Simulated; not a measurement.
## V_S (site 2) in SrAl2S4 (Cccm): charge-transition levels and formation energies

Aim: at which Fermi levels does V_S (site 2) in SrAl2S4 (Cccm) change its charge? The model is a cell of 56 host atoms with 1 S taken out.

Main program and level: unnamed code; place-levels on PBEsol runs: charge-transition levels and formation energies with image-charge correction and potential alignment at the atomic sites.

## Step 1: The structure

The cell holds 55 atoms: 8 Sr, 16 Al and 31 S. Its edges and angles: a = 14.695 Å, b = 11.978 Å, c = 11.937 Å, α = 75.8°, β = 52.2°, γ = 52.0°. It derives from SrAl2S4 (space group Cccm). Nearest the centre at fractional (0.417, 0.417, 0.833): Al12 at 2.27 Å, Al14 at 2.27 Å, Sr6 at 3.11 Å, Sr8 at 3.11 Å, S48 at 3.44 Å, S52 at 3.45 Å, S49 at 3.45 Å, S30 at 3.75 Å.

Known beforehand: the electronic dielectric constant, (5.15, 4.65, 4.64), and the static one, (9.32, 8.46, 7.92), from a response run on this crystal (DFPT, PBEsol) at that run's own cell.

The cell's shortest repeat is 11.8 Å.

## Step 2: The runs of each charge state

A transition level is the Fermi level at which two charge states cost the same, so each charge needs its own total energy, at its own relaxed structure.

Random displacements of about 0.05 Å break the site symmetry at the start, so that the relaxation can reach a distorted minimum if there is one. Forces are taken at one point at (¼, ¼, ¼). The cell holds 1 electron more than the neutral one, with a uniform background that keeps it neutral on the whole. The electron count is odd, so at least one spin is unpaired; this run locks the moment at 1 μB.

The sampling was tested on the host first: at the k-points planned (1x1x1 shifted 0.25 0.25 0.25) its energy lies 0.001 eV an atom from the dense-mesh value, under the bound of 0.02 eV set for this test; that bounds the host's error, not the defect's.

One of the inputs; charge, spin and start change from state to state.

qm1_M1.relax/input.yaml

```yaml
crystal:
  lattice:
    - [0.0, 10.36681709, 10.41477452]
    - [5.91708563, 0.0, 10.41477452]
    - [5.91708563, 10.36681709, 0.0]
  atoms:
    - { symbol: Sr, position: [0.375, 0.875, 0.125] }
    - { symbol: Sr, position: [0.375, 0.875, 0.625] }
[... 3 atom lines left out ...]
    - { symbol: Sr, position: [0.125, 0.625, 0.875] }
    - { symbol: Sr, position: [0.625, 0.125, 0.375] }
    - { symbol: Sr, position: [0.625, 0.125, 0.875] }
    - { symbol: Al, position: [0.11860939, 0.88139061, 0.11981368] }
[... 2 atom lines left out ...]
    - { symbol: Al, position: [0.61860939, 0.38139061, 0.61981368] }
[... 1 atom line left out ...]
    - { symbol: Al, position: [0.38139061, 0.61860939, 0.88018632] }
    - { symbol: Al, position: [0.88139061, 0.11860939, 0.38018632] }
[... 2 atom lines left out ...]
    - { symbol: Al, position: [0.36981368, 0.13018632, 0.86860939] }
[... 2 atom lines left out ...]
    - { symbol: Al, position: [0.13018632, 0.36981368, 0.13139061] }
[... 3 atom lines left out ...]
    - { symbol: S, position: [0.32363615, 0.67636385, 0.09106717] }
    - { symbol: S, position: [0.32363615, 0.67636385, 0.59106717] }
[... 1 atom line left out ...]
    - { symbol: S, position: [0.82363615, 0.17636385, 0.59106717] }
[... 1 atom line left out ...]
    - { symbol: S, position: [0.17636385, 0.82363615, 0.90893283] }
    - { symbol: S, position: [0.67636385, 0.32363615, 0.40893283] }
    - { symbol: S, position: [0.67636385, 0.32363615, 0.90893283] }
    - { symbol: S, position: [0.34106717, 0.15893283, 0.07363615] }
[... 4 atom lines left out ...]
    - { symbol: S, position: [0.15893283, 0.34106717, 0.92636385] }
[... 9 atom lines left out ...]
    - { symbol: S, position: [0.58256904, 0.58256904, 0.66743096] }
    - { symbol: S, position: [0.08256904, 0.58256904, 0.16743096] }
[... 2 atom lines left out ...]
    - { symbol: S, position: [0.58256904, 0.08256904, 0.66743096] }
[... 2 atom lines left out ...]
    - { symbol: S, position: [0.91743096, 0.91743096, 0.83256904] }
  host:
    repeats: [1, 1, 1]
    atoms:
      - { symbol: Sr, position: [0.375, 0.875, 0.125] }
      - { symbol: Sr, position: [0.375, 0.875, 0.625] }
      # ... 54 more atoms of the perfect host
total_charge: -1
basis:
  ecutwfc: 420
  xc_grid: 2
hamiltonian:
  xc: pbesol
kpoints:
  mp_grid: { grid: [1, 1, 1], shift: [0.25, 0.25, 0.25] }
magnetization:
  spin_polarized: true
  initial_magnetization: 1
  spin_locking: { lock_magnetization: hard }
scf:
  occupations: { method: fixed }
  max_iter: 80
output:
  forces: true
  charged_corrections:
    epsilon: [5.15, 4.65, 4.64]
    static_epsilon: [9.32, 8.46, 7.92]
    defect_position: [0.417431, 0.417431, 0.832569]
relax:
  f_tol: 0.02
  max_steps: 80
  random_displacement: { amplitude: 0.05, seed: 1852 }
checkpoint:
  write: "../qm1_M1.relax.run"
  compress: false
  write_wavefunctions: true
  write_every: 100000
```

Started as:

```bash
$ dft run input.yaml --threads 4 --pin off --max-ram 7536MiB --backend cpu --events-out ev --progress --plain --runs-dir out
```

Defect states can disperse in a cell of this size, so the energy is taken again at a 2×2×2 shifted mesh, on the relaxed structure.

The run of this state that the levels use, under PBEsol:

qm1_M1.point/input.yaml

```yaml
crystal:
  checkpoint: "../qm1_M1.relax.run"
  host: checkpoint
total_charge: -1
basis:
  ecutwfc: 420
  xc_grid: 2
hamiltonian:
  xc: pbesol
kpoints:
  mp_grid: { grid: [2, 2, 2], shift: [0.5, 0.5, 0.5] }
magnetization:
  spin_polarized: true
  initial_magnetization: 1
  spin_locking: { lock_magnetization: hard }
scf:
  occupations: { method: fermi_dirac, width: 0.01 }
  max_iter: 80
output:
  forces: true
  eigenvalues: true
  charged_corrections:
    epsilon: [5.15, 4.65, 4.64]
    static_epsilon: [9.32, 8.46, 7.92]
    defect_position: [0.417431, 0.417431, 0.832569]
  eigenstates: { localisation: true }
  populations: true
  efg: {}
checkpoint:
  read: "../qm1_M1.relax.run"
  write: "../qm1_M1.point.run"
  compress: false
  write_wavefunctions: false
  write_every: 100000
```

Relaxations under PBEsol at one point at (¼, ¼, ¼); times on 4 threads of Arm Neoverse V1, shared host:

```
charge  moment (μB)  occupations    outcome  steps  largest displacement against the far atoms (Å)     time
    −1            1        fixed  converged      9                                            0.38  3.6 min
     0            0        fixed  converged      6                                            0.18     70 s
    +1            1        fixed  converged      6                                            0.16  2.5 min
    +2            0        fixed  converged     11                                            1.19    2 min
```

Single points under PBEsol at a 2×2×2 shifted mesh; times on 4 threads of Arm Neoverse V1, shared host:

```csv
charge,moment (μB),occupations,outcome,time
−1,1,fermi-dirac,converged,3 min
0,0,fermi-dirac,converged,90 s
+1,1,fermi-dirac,converged,3.2 min
+2,0,fermi-dirac,converged,84 s
```

Distances (Å) from the ideal centre to the nearest atoms after relaxation with PBEsol:

| charge | moment (μB) | 1. | 2. | 3. | 4. | 5. | 6. |
| --- | --- | --- | --- | --- | --- | --- | --- |
| −1 | 1 | Al 1.94 | Al 1.96 | Sr 3.12 | Sr 3.13 | S 3.31 | S 3.42 |
| 0 | 0 | Al 2.10 | Al 2.10 | Sr 3.18 | Sr 3.18 | S 3.41 | S 3.42 |
| +1 | 1 | Al 2.38 | Al 2.39 | Sr 3.25 | Sr 3.25 | S 3.40 | S 3.41 |
| +2 | 0 | Sr 3.25 | Sr 3.25 | Al 3.39 | Al 3.39 | S 3.47 | S 3.47 |

## Step 3: Placing the levels, PBEsol

A charged cell interacts with its images and the background, and its potential has another zero than the host's. place-levels removes the first by a point-charge model, screened by the static dielectric constant since the ions have relaxed around the charge, and the second by comparing potentials at atoms far from the defect.

The host is a run of the defect-free crystal in the same cutoffs, grids and k-points, so that basis and sampling errors cancel in part in the differences. Its band edges come from a run of the primitive cell that searches the zone for them. The host is run in a cell of 28 atoms on a matching mesh. Chemical potentials are energies per atom of S (S12 rings, Pnnm, not the stable S8 form), run with the same functional and cutoff.

levels.point.yaml

```yaml
host:
  run: host.point.run
  levels_from: { run: edges.point.run }
states: [qm1_M1.point.run, q0.point.run, qp1_M1.point.run, qp2.point.run]
geometry_from:
  qm1_M1.point.run: qm1_M1.relax.run
  q0.point.run: q0.relax.run
  qp1_M1.point.run: qp1_M1.relax.run
  qp2.point.run: qp2.relax.run
  host.point.run: host.relax.run
chemical_potentials:
  S:
    energy: -884.879081
    dataset: "<sha256 of the dataset>"
epsilon: [5.15, 4.65, 4.64]
static_epsilon: [9.32, 8.46, 7.92]
vertical:
  - { from: qm1_M1.point.run, to: qm1_M1.point_neutral.run }
  - { from: qp1_M1.point.run, to: qp1_M1.point_neutral.run }
  - { from: qp2.point.run, to: qp2.point_neutral.run }
```

Started as:

```bash
$ dft place-levels levels.point.yaml -- --threads 4 --pin off --max-ram 7536MiB
```

Numbers of over 12 decimals in the logs are rounded to 6 here.

What it wrote:

```text
[... repeated set-up lines and file paths are left out, and long positions are rounded to six places ...]
(+2/+1) 1.494 eV above the valence edge, 2.306 eV under the conduction edge; not on the lower envelope
(+1/0) 1.076 eV above the valence edge, 2.724 eV under the conduction edge; not on the lower envelope
(0/-1) 3.469 eV above the valence edge, 0.331 eV under the conduction edge
(+2/0) 1.285 eV above the valence edge, 2.515 eV under the conduction edge: charges between them are lowest nowhere
formation energy of charge +2: +0.999 eV with the Fermi level at the valence edge
formation energy of charge +1: +2.494 eV with the Fermi level at the valence edge
formation energy of charge 0: +3.570 eV with the Fermi level at the valence edge
formation energy of charge -1: +7.039 eV with the Fermi level at the valence edge
vertical -1 to 0: no energy, since no alignment is typed
  the change from vertical[0].from (qm1_M1.point.run) to vertical[0].to (qm1_M1.point_neutral.run): by its potential at epsilon [5.15, 4.65, 4.64] it stands at 0.427 0.429 0.797, with an rms radius of about 3.7 Å (2.4 2.4 1.5 Å across the planes of the cell's [...]
vertical +1 to 0: no energy, since no alignment is typed
  the change from vertical[1].from (qp1_M1.point.run) to vertical[1].to (qp1_M1.point_neutral.run): by its potential at epsilon [5.15, 4.65, 4.64] it stands at 0.475 0.476 0.772, with an rms radius of about 2.0 Å (1.2 1.2 1.0 Å across the planes of the cell's [...]
vertical +2 to 0: no energy, since no alignment is typed
  the change from vertical[2].from (qp2.point.run) to vertical[2].to (qp2.point_neutral.run): by its potential at epsilon [5.15, 4.65, 4.64] it stands at 0.444 0.441 0.817, with an rms radius of about 4.3 Å (2.6 2.6 2.3 Å across the planes of the cell's [...]
  edges by pbesol of host.levels_from (edges.point.run), its mesh sampled to repeats of 31.24 Å (the valence edge +0.086 eV and the conduction edge -0.172 eV from those of the host's own run), gap 3.800 eV; the host is sampled to repeats of 23.87 Å
  the defect's cells are sampled to repeats of 23.87 Å, like sampling
  charge +2: -63852.7774 eV with its correction of +0.362 eV, at epsilon [9.32, 8.46, 7.92], aligned at sites: -0.2657 eV, mean over 20 atomic sites at or beyond 5.92 Å from the host's site at [0.4173, 0.4177, 0.8328] by the defect at [0.4174, 0.4174, [...]
  charge +1: -63846.8410 eV with its correction of +0.052 eV, at epsilon [9.32, 8.46, 7.92], aligned at sites: -0.1715 eV, mean over 20 atomic sites at or beyond 5.92 Å from the host's site at [0.4173, 0.4177, 0.8328] by the defect at [0.4174, 0.4174, [...]
  charge 0: +0.000 eV for its dipole among its images, +0.000 omitted
  charge -1: -63833.4122 eV with its correction of +0.365 eV, at epsilon [9.32, 8.46, 7.92], aligned at sites: -0.1423 eV, mean over 20 atomic sites at or beyond 5.92 Å from the host's site at [0.4173, 0.4177, 0.8328] by the defect at [0.4174, 0.4174, [...]
  of states[3] (qp2.point.run): it parts from the run at its places by a charge that spreads by about 2.6 Å along one vector (1.6 Å or more is wide), by its potential at epsilon [5.15, 4.65, 4.64], taken for that of held ions (one typed too small widens it), [...]
  of states[2] (qp1_M1.point.run): its displacements don't fall off away from the defect: farther atoms stand 0.028 Å off the host's places. [...]
  of states[1] (q0.point.run): its displacements don't fall off away from the defect: farther atoms stand 0.016 Å off the host's places. [...]
  of states[0] (qm1_M1.point.run): it parts from the run at its places by a charge that spreads by about 2.4 Å along one vector (1.6 Å or more is wide), by its potential at epsilon [5.15, 4.65, 4.64], taken for that of held ions (one typed too small widens [...]
  of vertical[0].from (qm1_M1.point.run): its displacements don't fall off away from the defect: farther atoms stand 0.014 Å off the host's places. [...]
  of vertical[0].to (qm1_M1.point_neutral.run): its displacements don't fall off away from the defect: farther atoms stand 0.014 Å off the host's places. [...]
  of vertical[1].from (qp1_M1.point.run): its displacements don't fall off away from the defect: farther atoms stand 0.028 Å off the host's places. [...]
  of vertical[1].to (qp1_M1.point_neutral.run): its displacements don't fall off away from the defect: farther atoms stand 0.028 Å off the host's places. [...]
  of vertical[2].from (qp2.point.run): it parts from the run at its places by a charge that spreads by about 2.6 Å along one vector (1.6 Å or more is wide), by its potential at epsilon [5.15, 4.65, 4.64], taken for that of held ions (one typed too small [...]
  vertical[2].to (qp2.point_neutral.run): levels filled in part (TS 0.003 eV): its energy is of no whole electron's
```

Wall time 0.51 s (4 threads of Arm Neoverse V1, shared host).

Levels between the charges placed, in eV above the valence top:

|  | gap (eV) | (+2/+1) | (+1/0) | (0/−1) |
| --- | --- | --- | --- | --- |
| PBEsol | 3.80 | 1.49 | 1.08 | 3.47 |

Corrections by state:

| charge | moment (μB) | image terms and alignment (eV) | band filling (eV) | ε used | over the lowest of its charge, as the program ranks them, band filling apart (eV) |
| --- | --- | --- | --- | --- | --- |
| +2 | 0.0 | 0.362 | - | principal values (7.92, 8.46, 9.32) | 0.000 |
| +1 | 1.0 | 0.052 | - | principal values (7.92, 8.46, 9.32) | 0.000 |
| 0 | 0.0 | 0.000 | - | - | 0.000 |
| −1 | 1.0 | 0.365 | - | principal values (7.92, 8.46, 9.32) | 0.000 |

The charged structures listed were also run neutral, and place-levels reads from each pair, by the potential or the spins, how wide the charge is by which they differ; that can be the carrier of either run.

```
charge  rms radius (Å)  spread where it is widest against the cell (Å)  wide from (Å)  reading
    +2             4.3                                            2.58           1.60     wide
    +1             2.0                                            1.24           1.60   narrow
    −1             3.7                                            2.37           1.60     wide
```

The neutral runs of these pairs need not share the spin of the lowest neutral state, and very wide values only mean spread over the cell.

From the program's caveats on the states, each cut to its opening words:

- charge +2: it parts from the run at its places by a charge that spreads by about 2.6 Å along one vector (1.6 Å or more is wide), by its potential at epsilon [5.15, 4.65, [...]
- charge +2: its alignment with the host at atomic sites is doubtful: the mean over the far sites moves by -0.2041 eV from their farther parts to their nearer, more than [...]
- charge +1 (1 μB): its displacements don't fall off away from the defect: farther atoms stand 0.028 Å off the host's places
- charge 0: its displacements don't fall off away from the defect: farther atoms stand 0.016 Å off the host's places
- charge −1 (1 μB): it parts from the run at its places by a charge that spreads by about 2.4 Å along one vector (1.6 Å or more is wide), by its potential at epsilon [5.15, 4.65, [...]
- charge −1 (1 μB): its displacements don't fall off away from the defect: farther atoms stand 0.014 Å off the host's places

Chemical potentials of the elements' reference phases, run alike. Formation energies (elemental references), with the Fermi level at the valence top and at the conduction bottom (gap 3.80 eV):

| charge | at valence top (eV) | at conduction bottom (eV) | correction included (eV) |
| --- | --- | --- | --- |
| +2 | 1.00 | 8.60 | 0.36 |
| +1 | 2.49 | 6.29 | 0.05 |
| 0 | 3.57 | 3.57 | 0.00 |
| −1 | 7.04 | 3.24 | 0.37 |

(Fermi level (eV), lowest formation energy (eV)): (0.00, 1.00), (0.35, 1.69), (0.69, 2.38), (1.04, 3.07), (1.38, 3.57), (1.73, 3.57), (2.07, 3.57), (2.42, 3.57), (2.76, 3.57), (3.11, 3.57), (3.45, 3.57), (3.80, 3.24)

## Step 4: The same at the relaxations' own k-points

The relaxations' own energies give the levels at their sampling, for comparison.

levels.relax_mesh.yaml

```yaml
host:
  run: host.relax.run
  levels_from: { run: edges.relax.run }
states: [qm1_M1.relax.run, q0.relax.run, qp1_M1.relax.run, qp2.relax.run]
chemical_potentials:
  S:
    energy: -884.879081
    dataset: "<sha256 of the dataset>"
```

Started as:

```bash
$ dft place-levels levels.relax_mesh.yaml -- --threads 4 --pin off --max-ram 7536MiB
```

What it wrote:

```text
[...]
(0/-1) 3.474 eV above the valence edge, 0.326 eV under the conduction edge
[...]
formation energy of charge +2: +1.005 eV with the Fermi level at the valence edge
formation energy of charge +1: +2.494 eV with the Fermi level at the valence edge
formation energy of charge 0: +3.549 eV with the Fermi level at the valence edge
formation energy of charge -1: +7.023 eV with the Fermi level at the valence edge
  edges by pbesol of host.levels_from (edges.relax.run), its mesh sampled to repeats of 31.24 Å (the valence edge +0.116 eV and the conduction edge -0.173 eV from those of the host's own run), gap 3.800 eV; the host is sampled to repeats of 11.94 Å
[... the lines on each state left out ...]
```

Wall time 0.17 s (4 threads).

Levels between neighbouring charges, in eV above the valence top:

```
                        gap (eV)  (+2/+1)  (+1/0)  (0/−1)
one point at (¼, ¼, ¼)      3.80     1.49    1.05    3.47
  a 2×2×2 shifted mesh      3.80     1.49    1.08    3.47
```

Going from one point at (¼, ¼, ¼) to a 2×2×2 shifted mesh moves the levels that carry no band-filling term by up to 0.02 eV and formation energies against the elements by up to 0.02 eV.

## Step 5: Another choice

In this try the input is made faulty on purpose, to show what that does.

Another version of the file is tried.

levels.try0.yaml is levels.point.yaml with these lines changed:

```diff
-  S:
-    energy: -884.879081
-    dataset: "<sha256 of the dataset>"
+  S: -884.879081
```

Started as:

```bash
$ dft place-levels levels.try0.yaml -- --threads 4 --pin off --max-ram 7536MiB
```

What it wrote:

```text
Error: YAML parse error: error: line 12 column 3: chemical_potentials.S: expected a mapping of `energy` and `dataset` (the content sha256 that the runs behind the energy print of the element's pseudopotential file), got a number
  --> <input>:12:3
   |
10 |   host.point.run: host.relax.run
11 | chemical_potentials:
12 |   S: -884.879081
   |   ^ chemical_potentials.S: expected a mapping of `energy` and `dataset` (the content sha256 that the runs behind the energy print of the element's pseudopotential file), got a number
13 | epsilon: [5.15, 4.65, 4.64]
14 | static_epsilon: [9.32, 8.46, 7.92]
   |
```

Wall time 0.01 s (4 threads of Arm Neoverse V1, shared host).

The change: chemical potentials as bare numbers.

The command refused this file.

## Step 6: Results

```yaml
gap_of_the_host: 3.80 eV (PBEsol)
level_plus_2_plus_1: 1.49 eV above the valence top, not a change between lowest states
level_plus_1_over_0: 1.08 eV above the valence top, not a change between lowest states
level_0_minus_1: 3.47 eV above the valence top
level_plus_2_over_0: 1.29 eV above the valence top
lowest_of_the_charges_placed_just_above_the_valence_top_0p02_ev: +2
lowest_of_the_charges_placed_just_below_the_conduction_bottom_0p02_ev: −1
lowest_formation_energy_at_mid_gap_of_the_charges_run_elemental_references: 3.57 eV
```

What this shows: Of the charges placed (−1, 0, +1 and +2), the lowest changes at 1.29 eV (+2/0) and 3.47 eV (0/−1) above the valence top, in a gap of 3.80 eV. (0/−1) lies nearer to a band edge than the share of the finite-size correction in it (0.37 eV), and that correction holds for a localised charge alone. (+2/0) passes over charge +1, which lies 0.21 eV above the two there; a lower structure or spin state of it, if missed, would change that. Charges above +2 and below −1 were not placed, so these runs say nothing of levels that involve them. States placed: +2 at 0 μB; +1 at 1 μB; 0 at 0 μB; −1 at 1 μB. Other spin states or structures, where not listed, weren't placed. Going from one point at (¼, ¼, ¼) to a 2×2×2 shifted mesh moves the levels that carry no band-filling term by up to 0.02 eV and formation energies against the elements by up to 0.02 eV. The program doubts the alignment of potentials for at least one state, a sign that the cell is small. What this leaves open: PBEsol makes the gap too small and tends to spread out bound carriers.

[Logs are printed without paths, hosts, clocks, repeated set-up lines and the standing remarks that a program may print on its own settings, such as how far it seeks lower states.]

[Hosts, paths, dates, database ids (printed as entryN), source tags and the programs' standing remarks are cut or masked in the printed files.]

[Where a table of states has a column of steps, it counts the stored structures, which are thinned; the runs took as many ionic steps or more.]

[A defect's name tells the site on which it was built; relaxed atoms can leave that site.]

[For some hosts the program warned that the k-mesh of the response run may be too coarse for force constants and the static dielectric constant; such warnings are not shown here.]
